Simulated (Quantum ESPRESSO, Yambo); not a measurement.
# CdSe (Cadmoselite): Bethe-Salpeter spectra with Yambo, part 4 of 4

Wanted: excitons and ε₂ of CdSe (Cadmoselite), with cost.

Quantum ESPRESSO 7.5 and Yambo 5.3.0; PBE and many-body steps on it, plane waves. Known limits of the many-body steps: not at the basis limit; mesh may overstate the screening; no spin-orbit coupling in some runs; coarse k mesh; bindings not settled in the k mesh.

So far. Step 13 (k mesh (6×6×4)): The lowest state lies at 1.056 eV, 0.113 eV under the direct gap. Step 14 (Empty states on the mesh, 9×9×6 mesh, 140 bands): On this mesh the gap is 0.588 eV.

The database entry behind the starting cell differs from later determinations by our own check (inner coordinate of an old entry), so it need not match the best structure at ambient conditions.

## Step 16: k mesh (9×9×6)

This step: Bethe-Salpeter equation on PBE with a scissors shift with spin-orbit coupling, plane waves, norm-conserving pseudopotentials.

Input file bse9.in:

```
optics
bss
bse
em1s
dipoles
rim_cut
RandQpts= 1000000
RandGvec= 1 RL
Chimod= "HARTREE"
BSKmod= "SEX"
BSEmod= "resonant"
BSSmod= "d"
BSENGexx= 20 Ry
BSENGBlk= 4 Ry
% BSEQptR
 1 | 1 |
%
% BSEBands
 85 | 91 |
%
% BEnRange
 0 | 3 | eV
%
% BDmRange
 0.1 | 0.1 | eV
%
BEnSteps= 61
% BLongDir
 1 | 0 | 0 |
%
% BndsRnXs
 53 | 140 |
%
NGsBlkXs= 4 Ry
% LongDrXs
 1 | 1 | 1 |
%
% KfnQP_E
 0.581 | 1.0 | 1.0 |
%
WRbsWF
FFTGvecs= 47 Ry
```

The run is started by

```sh
$ OMP_NUM_THREADS=2 mpirun -n 8 yambo -F bse9.in -J bse9 -C bse9 > bse9.log
```

The log of the run:

```text
 Yambo, version 5.3.0

 [02] CORE Variables Setup
 =========================

  [... cell, symmetries and grids as in the set-up ...]

  [02.05] Energies & Occupations
  ==============================

  [X] === General ===
  [X] Electronic Temperature                        :  0.000000  0.000000 [eV K]
  [X] Bosonic    Temperature                        :  0.000000  0.000000 [eV K]
  [X] Finite Temperature mode                       : no
  [X] El. density                                   :  0.78285E+24 [cm-3]
[...]
==========================================================

   [BSE] Exchange components :  1141
   [BSE] Correlation components :   111   573

    [08.01.05.01] Screened interaction header I/O
    =============================================

    [08.01.05.02] Main kernel loop
    ==============================

    [08.01.05.03] Wave-Function Phases
    ==================================

    [BSE] WF phases found       :  66.58986 [o/o]

   [08.01.06] BSE solver(s) @q1
   ============================

   [SLK-Digonalization]  Pools        :  2
   [SLK-Digonalization]  BLACS grid   :  2  2

   [08.01.07] Diago Solver @q1
   ===========================

 [11] Game Over & Game summary
```

Numbers from this step:

* transitions in the window: 5832
* direct gap of the transition levels: 1.169 eV
* lowest state: 1.057 eV
* first strong exciton (over a fiftieth of the strongest listed): 1.058 eV
* binding of the lowest state below the direct gap: 0.1117 eV
* Coulomb term of one mesh cell: 0.1314 eV

The binding is 0.85 times the screened Coulomb term of one mesh cell (0.13 eV), so it is not shown settled.

The lowest state lies at 1.057 eV, 0.112 eV under the direct gap.

Field along x; broadening 0.1 eV; transition window only. Limits: finite bands, cutoff and mesh; exciton not shown settled in the k mesh. Table of ε₂ by photon energy; read off at these points:

```csv
photon energy (eV),BSE,no electron-hole interaction
0.00,0.0931,0.0692
0.15,0.117,0.0843
0.30,0.153,0.107
0.45,0.215,0.142
0.55,0.285,0.178
0.70,0.501,0.277
0.85,1.19,0.519
1.00,4.46,1.38
1.05,5.93,2.16
1.15,3.37,4.97
1.30,1.09,2.02
1.45,0.737,0.768
1.55,0.844,0.597
1.70,1.95,0.738
1.85,2.42,1.74
1.95,3.30,1.64
2.00,3.03,1.81
2.15,2.49,2.07
2.30,2.59,1.81
2.40,3.53,1.79
2.45,3.15,2.06
2.55,2.73,2.90
2.70,2.10,2.39
2.85,1.99,1.67
3.00,2.80,1.42
```

The window of bands is narrower than in the first exciton run, so this row is not like for like with it.

The program warns that the window of bands cuts a degenerate level, which breaks the symmetry of states and spectrum.

## Step 17: Spectrum in a wider window

Input file bse10.in:

```
optics
bss
bse
em1s
dipoles
rim_cut
RandQpts= 1000000
RandGvec= 1 RL
Chimod= "HARTREE"
BSKmod= "SEX"
BSEmod= "resonant"
BSSmod= "h"
BSENGexx= 20 Ry
BSENGBlk= 4 Ry
% BSEQptR
 1 | 1 |
%
% BSEBands
 85 | 99 |
%
% BEnRange
 0 | 6 | eV
%
% BDmRange
 0.1 | 0.1 | eV
%
BEnSteps= 121
% BLongDir
 1 | 0 | 0 |
%
% BndsRnXs
 53 | 140 |
%
NGsBlkXs= 4 Ry
% LongDrXs
 1 | 1 | 1 |
%
% KfnQP_E
 0.581 | 1.0 | 1.0 |
%
BSHayTrs= -0.02
FFTGvecs= 47 Ry
```

The run is started by

```sh
$ OMP_NUM_THREADS=2 mpirun -n 8 yambo -F bse10.in -J bse10,bse9_W -C bse10 > bse10.log
```

The log of the run:

```text
 Yambo, version 5.3.0

 [02] CORE Variables Setup
 =========================

  [... cell, symmetries and grids as in the set-up ...]

  [02.05] Energies & Occupations
  ==============================

  [X] === General ===
  [X] Electronic Temperature                        :  0.000000  0.000000 [eV K]
  [X] Bosonic    Temperature                        :  0.000000  0.000000 [eV K]
  [X] Finite Temperature mode                       : no
  [X] El. density                                   :  0.78285E+24 [cm-3]
[...]
============================

   [08.01.07] Haydock Solver in the optics basis @q1 using the hermitian scheme
   ============================================================================

   Accuracy (requested)      : -0.020000 [o/o]

   [WARNING] [EPS_extend] Possible inaccuracy in the EPS prolungation

   [WARNING] [EPS_extend] Possible inaccuracy in the EPS prolungation

   [WARNING] [EPS_extend] Possible inaccuracy in the EPS prolungation

[...]
[WARNING] [EPS_extend] Possible inaccuracy in the EPS prolungation

   [WARNING] [EPS_extend] Possible inaccuracy in the EPS prolungation
   Iterations                :  106

 [11] Game Over & Game summary
```

This step gave:

* transitions in the window: 21384
* direct gap of the transition levels: 1.169 eV

The ε₂ has structure finer than the step of the table below, so its rows give means over 0.2 eV, whole bins alone (the curve runs from 0 to 6 eV). Peaks (eV: height): BSE 1.05: 6.02, 1.95: 3.44, 2.40: 3.75, 3.15: 5.51, 3.90: 6.32; no electron-hole interaction 1.15: 4.98, 2.10: 2.49, 2.55: 2.92, 3.30: 3.79, 4.40: 5.53, 4.95: 5.90.

Field along x; broadening 0.1 eV; transition window only. Limits: finite bands, cutoff and mesh; exciton not shown settled in the k mesh. Table of ε₂ by photon energy; means over each step:

```csv
photon energy (eV),BSE,no electron-hole interaction
0.2,0.139,0.0986
0.4,0.206,0.137
0.6,0.366,0.217
0.8,0.976,0.444
1.0,4.22,1.66
1.2,2.57,3.94
1.4,0.863,1.12
1.6,1.21,0.641
1.8,2.51,1.33
2.0,2.98,1.97
2.2,2.69,1.90
2.4,3.30,2.00
2.6,2.87,2.58
2.8,2.16,2.05
3.0,3.50,1.52
3.2,4.74,2.59
3.4,3.55,3.48
3.6,2.93,2.90
3.8,5.39,2.44
4.0,6.16,3.51
4.2,5.39,4.36
4.4,3.96,5.31
4.6,4.29,4.80
4.8,3.94,5.39
5.0,2.65,5.57
5.2,1.91,4.31
5.4,1.29,3.23
5.6,1.24,2.11
5.8,1.91,1.57
```

The program warns that the window of bands cuts a degenerate level, which breaks the symmetry of states and spectrum.

## Step 18: The runs together

```csv
run,mesh,transitions,broadening (eV),direct gap (eV),lowest state (eV),binding (eV),mesh cell's term (eV),tallest peak (eV),height
excitons,3×3×2,864,0.1,1.169,1.095,0.074,0.063,1.10,144
k mesh (3×3×4),3×3×4,1728,0.1,1.169,1.083,0.086,0.085,1.10,80.0
k mesh (6×6×4),6×6×4,3456,0.1,1.169,1.056,0.113,0.135,1.05,19.1
k mesh (9×9×6),9×9×6,5832,0.1,1.169,1.057,0.112,0.131,1.05,5.93
spectrum in a wider window,9×9×6,21384,0.1,1.169,-,-,-,3.90,6.32
```

## Step 19: What came out

| Quantity | Value |
| --- | --- |
| excitons | lowest state 1.095 eV (not settled in the k mesh) |
| k mesh (3×3×4) | lowest state 1.083 eV (not settled in the k mesh) |
| k mesh (6×6×4) | lowest state 1.056 eV (not settled in the k mesh) |
| k mesh (9×9×6) | lowest state 1.057 eV (not settled in the k mesh) |
| spectrum in a wider window | tallest peak 3.9 eV |

What this shows: On the 3×3×2 mesh the lowest exciton lies at 1.095 eV, 0.074 eV below the direct gap; one cell of the mesh carries a screened Coulomb term of 0.06 eV by a cubic estimate, rough for this lattice, so this binding is not shown settled. That state is dark or weak; the first strong one lies at 1.100 eV. Bindings below are those of the lowest state. k mesh (3×3×4), against «excitons (3×3×2)»: the lowest state moves by −0.012 eV. k mesh (6×6×4), against «k mesh (3×3×4)»: the lowest state moves by −0.027 eV (keys changed: BSEBands, the mesh and the band window). k mesh (9×9×6), against «k mesh (6×6×4)»: the lowest state stays within 0.01 eV (keys changed: BSEBands, the mesh and the band window). Spectrum in a wider window, against «k mesh (9×9×6)»: the tallest peak goes from 1.05 eV to 3.90 eV (keys changed: BSEBands, BSSmod, BSHayTrs, BEnSteps, BEnRange and the band window). Lines within a few meV of each other can be one level split by numerical noise, or distinct levels. Screening is static and electronic alone, and only transitions inside the band window count. The 3×3×2 mesh is coarse for this cell, which bears on the long-range parts of exchange and screening. The RPA ε∞ on this mesh reaches over 25; with a narrow direct gap a coarse mesh can overstate it, and the correction is then too small.

[Paths, hosts, dates, memory and timing lines, banners, echoed tables and standing remarks are left out of the program output.]

[Logs are printed without paths, hosts, clocks, repeated set-up lines and the standing remarks that a program may print on its own settings, such as how far it seeks lower states.]

[Runs of the session that timed out or met a known fault of the program may be left out.]

[Hosts, paths, dates, database ids (printed as entryN), source tags and the programs' standing remarks are cut or masked in the printed files.]
